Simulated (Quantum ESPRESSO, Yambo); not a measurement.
# Excitons of TlBr (Pm-3m): kernels and approximations, part 2 of 3

Wanted: excitons and ε₂ of TlBr (Pm-3m), with cost.

Quantum ESPRESSO 7.5 and Yambo 5.3.0; PBE and many-body steps on it, plane waves. Known limits of the many-body steps: not at the basis limit; exchange with frozen shells missing; no spin-orbit coupling; coarse k mesh; bindings not settled in the k mesh.

So far. Step 4 (Screening and self-energy, 4×4×4 mesh, 153 bands …): The gap on the mesh goes from 1.86 eV to 2.83 eV, a correction of +0.97 eV. Step 5 (Excitons): The lowest state lies at 2.505 eV, 0.327 eV under the direct gap.

## (6) Levels from G0W0

This step: Bethe-Salpeter equation on PBE with G0W0 levels, plane waves, norm-conserving pseudopotentials.

The input, bse4.in:

```
optics
bss
bse
em1s
dipoles
rim_cut
RandQpts= 1000000
RandGvec= 1 RL
Chimod= "HARTREE"
BSKmod= "SEX"
BSEmod= "resonant"
BSSmod= "d"
BSENGexx= 30 Ry
BSENGBlk= 6 Ry
% BSEQptR
 1 | 1 |
%
% BSEBands
 8 | 16 |
%
% BEnRange
 0 | 6 | eV
%
% BDmRange
 0.1 | 0.1 | eV
%
BEnSteps= 121
% BLongDir
 1 | 0 | 0 |
%
% BndsRnXs
 1 | 76 |
%
NGsBlkXs= 6 Ry
% LongDrXs
 1 | 1 | 1 |
%
KfnQPdb= "E < ./gw1/ndb.QP"
WRbsWF
```

Command:

```sh
OMP_NUM_THREADS=1 mpirun -n 4 yambo -F bse4.in -J bse4,bse3_W -C bse4 > bse4.log
```

Log:

```text
 Yambo, version 5.3.0

 [02] CORE Variables Setup
 =========================

  [... cell, symmetries and grids as in the set-up ...]

  [02.05] Energies & Occupations
  ==============================

  [X] === General ===
  [X] Electronic Temperature                        :  0.000000  0.000000 [eV K]
  [X] Bosonic    Temperature                        :  0.000000  0.000000 [eV K]
  [X] Finite Temperature mode                       : no
  [X] El. density                                   :  0.31723E+24 [cm-3]
  [X] Fermi Level                                   :  5.326677 [eV]

  [X] === Gaps and Widths ===
  [X] Conduction Band Min                           :  1.863174 [eV]
  [X] Valence Band Max                              :  0.000000 [eV]
  [X] Filled Bands                                  :  10
  [X] Empty Bands                                   :   11  153
  [X] Direct Gap                                    :  1.863174 [eV]
  [X] Direct Gap localized at k                     :  3
  [X] Indirect Gap                                  :  1.863174 [eV]
  [X] Indirect Gap between kpts                     :  3  3
  [X] Last valence band width                       :  1.915183 [eV]
  [X] 1st conduction band width                     :  5.157283 [eV]

 [03] Transferred momenta grid and indexing
 ==========================================

 IBZ Q-points                                      :  10
 BZ  Q-points                                      :   64

 K/Q-points units:
 rlu = crystal or reduced units; cc = cartesian coordinates; iku = interal k-units

 Q [ 1]         [rlu]:  0.000000  0.000000  0.000000
 Q [ 2]         [rlu]:  0.000000  0.000000  0.250000
 Q [ 3]         [rlu]:  0.000000  0.000000 -0.500000
[...]
[K+QP] Fermi Level                                : -0.966841 [eV]

  [K+QP] === Gaps and Widths ===
  [K+QP] Conduction Band Min                        :  2.832293 [eV]
  [K+QP] Valence Band Max                           :  0.000000 [eV]
  [K+QP] Filled Bands                               :  10
  [K+QP] Empty Bands                                :   11  153
  [K+QP] Direct Gap                                 :  2.832293 [eV]
  [K+QP] Direct Gap localized at k                  :  3
  [K+QP] Indirect Gap                               :  2.832293 [eV]
  [K+QP] Indirect Gap between kpts                  :  3  3
  [K+QP] Last valence band width                    :  1.883819 [eV]
  [K+QP] 1st conduction band width                  :  5.531378 [eV]

  [coarse-grid] Minimum Bare Gap        [ev]:  1.863174
  [coarse-grid] Minimum Gap Correction  [ev]:  0.969119

  Eqp @ K [ 1]
  -13.75625 -10.12118 -10.12118  -9.94432  -9.94432  -9.94432  -4.67261  -1.32072
   -1.32085  -1.32080   8.36367   8.36367   8.50784   8.50789   8.50786  12.43018
   14.75415  14.75415  14.75415  16.63934  16.63934  16.63934  17.22407  17.22407
  Eqp @ K [ 2]
[...]
Eqp @ K [ 3]
[...]
Eqp @ K [ 8]
[...]
Eqp @ K [ 9]
[...]
-1.88383  -1.88382   3.09884   3.09883   3.09880  14.29571  14.31192  14.30296
   17.87099  18.33478  18.33478  18.80390  18.80390  18.80390  21.98440  21.98440

 [06] Dipoles
 ============

  [06.01] Setup: observables and procedures
  =========================================

  [WARNING] [r,Vnl^pseudo] included in position and velocity dipoles.

  [WARNING] In case H contains other non local terms, these are neglected

 [07] Static Dielectric Matrix
 =============================

    [08.01.05.02] Main kernel loop
    ==============================

    [08.01.05.03] Wave-Function Phases
    ==================================

    [BSE] WF phases found       :  39.88426 [o/o]

   [08.01.06] BSE solver(s) @q1
   ============================

   [08.01.07] Diago Solver @q1
   ===========================

 [11] Game Over & Game summary
```

Numbers from this step:

* transitions in the window: 1152
* direct gap of the transition levels: 2.832 eV
* lowest state: 2.506 eV
* first strong exciton (over a fiftieth of the strongest listed): 2.506 eV
* binding of the lowest state below the direct gap: 0.3264 eV
* Coulomb term of one mesh cell: 0.3937 eV

The binding is 0.83 times the screened Coulomb term of one mesh cell (0.39 eV), so it is not shown settled.

The lowest state lies at 2.506 eV, 0.326 eV under the direct gap.

Field along x; broadening 0.1 eV; transition window only. Limits: finite bands, cutoff and mesh; exchange with frozen shells missing; no spin-orbit coupling; coarse k mesh; exciton not shown settled in the k mesh. Table of ε₂ by photon energy; read off at these points:

```csv
photon energy (eV),BSE,no electron-hole interaction
0.00,0.0625,0.0446
0.15,0.0679,0.0478
0.30,0.0741,0.0514
0.50,0.0842,0.0570
0.65,0.0933,0.0620
0.80,0.104,0.0678
0.95,0.118,0.0746
1.15,0.142,0.0858
1.30,0.166,0.0965
1.45,0.198,0.110
1.60,0.244,0.127
1.80,0.347,0.160
1.95,0.490,0.197
2.10,0.787,0.253
2.25,1.60,0.350
2.45,8.10,0.656
2.50,10.5,0.814
2.60,5.90,1.41
2.75,2.29,4.87
2.90,2.27,5.65
3.10,8.44,1.54
3.20,12.9,1.42
3.25,9.13,1.57
3.40,2.68,3.61
3.55,1.40,9.48
3.75,1.06,2.02
3.90,1.15,1.02
4.05,1.51,0.761
4.20,2.41,0.725
4.40,7.01,0.889
4.55,26.4,1.24
4.60,35.5,1.45
4.70,22.2,2.13
4.85,8.54,5.14
5.05,4.20,19.5
5.20,6.97,12.0
5.35,10.1,5.17
5.50,13.4,6.58
5.70,13.7,7.88
5.85,7.00,10.8
6.00,3.37,14.7
```

The program warns that the window of bands cuts a degenerate level, which breaks the symmetry of states and spectrum.

## (7) Triplet (no exchange term)

This step: Bethe-Salpeter equation on PBE with a scissors shift, plane waves, norm-conserving pseudopotentials.

bse5.in, as its differences from bse4.in of step 6:

```diff
@@ -12,3 +12,3 @@
 BSSmod= "d"
-BSENGexx= 30 Ry
+BSENGexx= 1 RL
 BSENGBlk= 6 Ry
@@ -37,3 +37,5 @@
 %
-KfnQPdb= "E < ./gw1/ndb.QP"
+% KfnQP_E
+ 0.969 | 1.0 | 1.0 |
+%
 WRbsWF
```

Command:

```sh
OMP_NUM_THREADS=1 mpirun -n 4 yambo -F bse5.in -J bse5,bse3_W -C bse5 > bse5.log
```

Log:

```text
 Yambo, version 5.3.0

 [02] CORE Variables Setup
 =========================

  [... cell, symmetries and grids as in the set-up ...]

  [02.05] Energies & Occupations
  ==============================

  [X] === General ===
  [X] Electronic Temperature                        :  0.000000  0.000000 [eV K]
  [X] Bosonic    Temperature                        :  0.000000  0.000000 [eV K]
  [X] Finite Temperature mode                       : no
  [X] El. density                                   :  0.31723E+24 [cm-3]
  [X] Fermi Level                                   :  5.326677 [eV]

  [X] === Gaps and Widths ===
  [X] Conduction Band Min                           :  1.863174 [eV]
  [X] Valence Band Max                              :  0.000000 [eV]
  [X] Filled Bands                                  :  10
  [X] Empty Bands                                   :   11  153
  [X] Direct Gap                                    :  1.863174 [eV]
  [X] Direct Gap localized at k                     :  3
  [X] Indirect Gap                                  :  1.863174 [eV]
  [X] Indirect Gap between kpts                     :  3  3
  [X] Last valence band width                       :  1.915183 [eV]
  [X] 1st conduction band width                     :  5.157283 [eV]

 [03] Transferred momenta grid and indexing
 ==========================================

 IBZ Q-points                                      :  10
 BZ  Q-points                                      :   64

 K/Q-points units:
 rlu = crystal or reduced units; cc = cartesian coordinates; iku = interal k-units

 Q [ 1]         [rlu]:  0.000000  0.000000  0.000000
 Q [ 2]         [rlu]:  0.000000  0.000000  0.250000
 Q [ 3]         [rlu]:  0.000000  0.000000 -0.500000
[...]
[K+QP] Fermi Level                                :  0.000000 [eV]

  [K+QP] === Gaps and Widths ===
  [K+QP] Conduction Band Min                        :  2.832174 [eV]
  [K+QP] Valence Band Max                           :  0.000000 [eV]
  [K+QP] Filled Bands                               :  10
  [K+QP] Empty Bands                                :   11  153
  [K+QP] Direct Gap                                 :  2.832174 [eV]
  [K+QP] Direct Gap localized at k                  :  3
  [K+QP] Indirect Gap                               :  2.832174 [eV]
  [K+QP] Indirect Gap between kpts                  :  3  3
  [K+QP] Last valence band width                    :  1.915183 [eV]
  [K+QP] 1st conduction band width                  :  5.157283 [eV]

  [coarse-grid] Minimum Bare Gap        [ev]:  1.863174
  [coarse-grid] Minimum Gap Correction  [ev]:  0.969000

  Eqp @ K [ 1]
  -13.73319 -10.09813 -10.09813  -9.92127  -9.92127  -9.92127  -4.64955  -1.29766
   -1.29766  -1.29766   7.98946   7.98946   8.19574   8.19574   8.19574  12.11707
   14.44104  14.44104  14.44104  16.32622  16.32622  16.32622  16.91096  16.91096
  Eqp @ K [ 2]
[...]
Eqp @ K [ 3]
[...]
Eqp @ K [ 8]
[...]
Eqp @ K [ 9]
[...]
-1.91518  -1.91518   3.11780   3.11780   3.11780  13.78280  13.78280  13.78280
   17.35083  17.81462  17.81462  18.28374  18.28374  18.28374  21.46424  21.46424

 [06] Dipoles
 ============

  [06.01] Setup: observables and procedures
  =========================================

  [WARNING] [r,Vnl^pseudo] included in position and velocity dipoles.

  [WARNING] In case H contains other non local terms, these are neglected

 [07] Static Dielectric Matrix
 =============================

    [08.01.05.02] Main kernel loop
    ==============================

    [08.01.05.03] Wave-Function Phases
    ==================================

    [BSE] WF phases found       :  39.88426 [o/o]

   [08.01.06] BSE solver(s) @q1
   ============================

   [08.01.07] Diago Solver @q1
   ===========================

 [11] Game Over & Game summary
```

The lowest triplet lies at 2.482 eV; without spin-orbit coupling triplets are dark, so no spectrum is read.

The program warns that the window of bands cuts a degenerate level, which breaks the symmetry of states and spectrum.

## (8) Beyond Tamm-Dancoff

bse6.in, as its differences from bse5.in of step 7:

```diff
@@ -10,5 +10,5 @@
 BSKmod= "SEX"
-BSEmod= "resonant"
+BSEmod= "coupling"
 BSSmod= "d"
-BSENGexx= 1 RL
+BSENGexx= 30 Ry
 BSENGBlk= 6 Ry
```

Command:

```sh
OMP_NUM_THREADS=1 mpirun -n 4 yambo -F bse6.in -J bse6,bse3_W -C bse6 > bse6.log
```

Log:

```text
 Yambo, version 5.3.0

 [02] CORE Variables Setup
 =========================

  [... cell, symmetries and grids as in the set-up ...]

  [02.05] Energies & Occupations
  ==============================

  [X] === General ===
  [X] Electronic Temperature                        :  0.000000  0.000000 [eV K]
  [X] Bosonic    Temperature                        :  0.000000  0.000000 [eV K]
  [X] Finite Temperature mode                       : no
  [X] El. density                                   :  0.31723E+24 [cm-3]
[...]
=========================================

  [WARNING] [r,Vnl^pseudo] included in position and velocity dipoles.

  [WARNING] In case H contains other non local terms, these are neglected

 [07] Static Dielectric Matrix
 =============================

    [08.01.05.02] Main kernel loop
    ==============================

    [08.01.05.03] Wave-Function Phases
    ==================================

    [BSE] WF phases found       :  39.88426 [o/o]

   [08.01.06] BSE solver(s) @q1
   ============================

   [08.01.07] Diago Solver @q1
   ===========================

   [WARNING] Parallel non-herm diag not yet implemented. Switching to LK

 [11] Game Over & Game summary
```

This step gave:

```yaml
transitions_in_the_window: 1152
direct_gap_of_the_transition_levels: 2.832 eV
lowest_state: 2.504 eV
first_strong_exciton_over_a_fiftieth_of_the_strongest_listed: 2.504 eV
binding_of_the_lowest_state_below_the_direct_gap: 0.3282 eV
coulomb_term_of_one_mesh_cell: 0.3937 eV
```

The binding is 0.83 times the screened Coulomb term of one mesh cell (0.39 eV), so it is not shown settled.

The lowest state lies at 2.504 eV, 0.328 eV under the direct gap.

The program warns that the window of bands cuts a degenerate level, which breaks the symmetry of states and spectrum.

## (9) Finite momentum (q 2)

bse7.in, as its differences from bse6.in of step 8:

```diff
@@ -10,3 +10,3 @@
 BSKmod= "SEX"
-BSEmod= "coupling"
+BSEmod= "resonant"
 BSSmod= "d"
@@ -15,3 +15,3 @@
 % BSEQptR
- 1 | 1 |
+ 2 | 2 |
 %
```

Command:

```sh
OMP_NUM_THREADS=1 mpirun -n 4 yambo -F bse7.in -J bse7,bse3_W -C bse7 > bse7.log
```

Log:

```text
 Yambo, version 5.3.0

 [02] CORE Variables Setup
 =========================

  [... cell, symmetries and grids as in the set-up ...]

  [02.05] Energies & Occupations
  ==============================

  [X] === General ===
  [X] Electronic Temperature                        :  0.000000  0.000000 [eV K]
  [X] Bosonic    Temperature                        :  0.000000  0.000000 [eV K]
  [X] Finite Temperature mode                       : no
  [X] El. density                                   :  0.31723E+24 [cm-3]
[...]
[06] Dipoles
 ============

  [06.01] Setup: observables and procedures
  =========================================

  [WARNING] [r,Vnl^pseudo] included in position and velocity dipoles.

  [WARNING] In case H contains other non local terms, these are neglected

 [07] Static Dielectric Matrix
 =============================

    [08.01.05.02] Main kernel loop
    ==============================

    [08.01.05.03] Wave-Function Phases
    ==================================

    [BSE] WF phases found       :  39.88426 [o/o]

   [08.01.06] BSE solver(s) @q2
   ============================

   [08.01.07] Diago Solver @q2
   ===========================

 [11] Game Over & Game summary
```

Numbers from this step:

* transitions in the window: 1152
* lowest state: 3.243 eV
* first strong exciton (over a fiftieth of the strongest listed): 3.415 eV

The lowest state lies at 3.243 eV.

The ε₂ has structure finer than the step of the table below, so its rows give means over 0.2 eV, whole bins alone (the curve runs from 0 to 6 eV). Peaks (eV: height): BSE 3.40: 2.86, 4.40: 13.9, 5.10: 16.1; no electron-hole interaction 5.80: 12.6.

Longitudinal response along q; broadening 0.1 eV; transition window only; momentum transfer q number 2. Limits: finite bands, cutoff and mesh; exchange with frozen shells missing; no spin-orbit coupling; coarse k mesh; exciton not shown settled in the k mesh. ε₂ against photon energy; means over each step:

```csv
photon energy (eV),BSE,no electron-hole interaction
0.2,0.0343,0.0246
0.4,0.0374,0.0264
0.6,0.0409,0.0284
0.8,0.0449,0.0307
1.0,0.0496,0.0332
1.2,0.0552,0.0361
1.4,0.0618,0.0395
1.6,0.0699,0.0434
1.8,0.0799,0.0479
2.0,0.0926,0.0533
2.2,0.109,0.0599
2.4,0.132,0.0679
2.6,0.165,0.0781
2.8,0.221,0.0916
3.0,0.339,0.111
3.2,0.780,0.142
3.4,2.32,0.212
3.6,1.16,0.526
3.8,0.892,0.907
4.0,1.47,0.424
4.2,4.58,0.437
4.4,12.3,0.691
4.6,9.69,1.88
4.8,9.88,3.92
5.0,12.4,4.93
5.2,10.8,6.76
5.4,6.44,8.04
5.6,5.61,10.6
5.8,5.32,11.2
```

The program warns that the window of bands cuts a degenerate level, which breaks the symmetry of states and spectrum.

## (10) Finite momentum (q 3)

bse8.in, as its differences from bse7.in of step 9:

```diff
@@ -15,3 +15,3 @@
 % BSEQptR
- 2 | 2 |
+ 3 | 3 |
 %
```

Command:

```sh
OMP_NUM_THREADS=1 mpirun -n 4 yambo -F bse8.in -J bse8,bse3_W -C bse8 > bse8.log
```

Log:

```text
 Yambo, version 5.3.0

 [02] CORE Variables Setup
 =========================

  [... cell, symmetries and grids as in the set-up ...]

  [02.05] Energies & Occupations
  ==============================

  [X] === General ===
  [X] Electronic Temperature                        :  0.000000  0.000000 [eV K]
  [X] Bosonic    Temperature                        :  0.000000  0.000000 [eV K]
  [X] Finite Temperature mode                       : no
  [X] El. density                                   :  0.31723E+24 [cm-3]
[...]
[06] Dipoles
 ============

  [06.01] Setup: observables and procedures
  =========================================

  [WARNING] [r,Vnl^pseudo] included in position and velocity dipoles.

  [WARNING] In case H contains other non local terms, these are neglected

 [07] Static Dielectric Matrix
 =============================

    [08.01.05.02] Main kernel loop
    ==============================

    [08.01.05.03] Wave-Function Phases
    ==================================

    [BSE] WF phases found       :  39.88426 [o/o]

   [08.01.06] BSE solver(s) @q3
   ============================

   [08.01.07] Diago Solver @q3
   ===========================

 [11] Game Over & Game summary
```

Numbers from this step:

| Property | Result |
| --- | --- |
| transitions in the window | 1152 |
| lowest state | 3.200 eV |
| first strong exciton (over a fiftieth of the strongest listed) | 3.795 eV |

The lowest state lies at 3.200 eV.

The program warns that the window of bands cuts a degenerate level, which breaks the symmetry of states and spectrum.

## (11) RPA with local fields (no direct term)

The input, bse9.in:

```
optics
bss
bse
em1s
dipoles
rim_cut
RandQpts= 1000000
RandGvec= 1 RL
Chimod= "HARTREE"
BSKmod= "HARTREE"
BSEmod= "resonant"
BSSmod= "h"
BSENGexx= 30 Ry
BSENGBlk= 6 Ry
% BSEQptR
 1 | 1 |
%
% BSEBands
 7 | 16 |
%
% BEnRange
 0 | 8 | eV
%
% BDmRange
 0.1 | 0.1 | eV
%
BEnSteps= 161
% BLongDir
 1 | 0 | 0 |
%
% BndsRnXs
 1 | 76 |
%
NGsBlkXs= 6 Ry
% LongDrXs
 1 | 1 | 1 |
%
% KfnQP_E
 0.969 | 1.0 | 1.0 |
%
BSHayTrs= -0.02
```

Command:

```sh
OMP_NUM_THREADS=1 mpirun -n 4 yambo -F bse9.in -J bse9,bse3_W -C bse9 > bse9.log
```

Log:

```text
 Yambo, version 5.3.0

 [02] CORE Variables Setup
 =========================

  [... cell, symmetries and grids as in the set-up ...]

  [02.05] Energies & Occupations
  ==============================

  [X] === General ===
  [X] Electronic Temperature                        :  0.000000  0.000000 [eV K]
  [X] Bosonic    Temperature                        :  0.000000  0.000000 [eV K]
  [X] Finite Temperature mode                       : no
  [X] El. density                                   :  0.31723E+24 [cm-3]
[...]
=========================================================================

  Accuracy (requested)      : -0.020000 [o/o]

  [WARNING] [EPS_extend] Possible inaccuracy in the EPS prolungation

  [WARNING] [EPS_extend] Possible inaccuracy in the EPS prolungation

  [WARNING] [EPS_extend] Possible inaccuracy in the EPS prolungation

  [WARNING] [EPS_extend] Possible inaccuracy in the EPS prolungation

  [WARNING] [EPS_extend] Possible inaccuracy in the EPS prolungation

  [WARNING] [EPS_extend] Possible inaccuracy in the EPS prolungation

  [WARNING] [EPS_extend] Possible inaccuracy in the EPS prolungation
  Iterations                :   71

 [11] Game Over & Game summary
```

Numbers from this step:

```yaml
transitions_in_the_window: 1536
direct_gap_of_the_transition_levels: 2.832 eV
```

The program warns that the window of bands cuts a degenerate level, which breaks the symmetry of states and spectrum.

(Continued in part 3 of 3.)

[Paths, hosts, dates, memory and timing lines, banners, echoed tables and standing remarks are left out of the program output.]

[Logs are printed without paths, hosts, clocks, repeated set-up lines and the standing remarks that a program may print on its own settings, such as how far it seeks lower states.]

[Runs of the session that timed out or met a known fault of the program may be left out.]

[Hosts, paths, dates, database ids (printed as entryN), source tags and the programs' standing remarks are cut or masked in the printed files.]
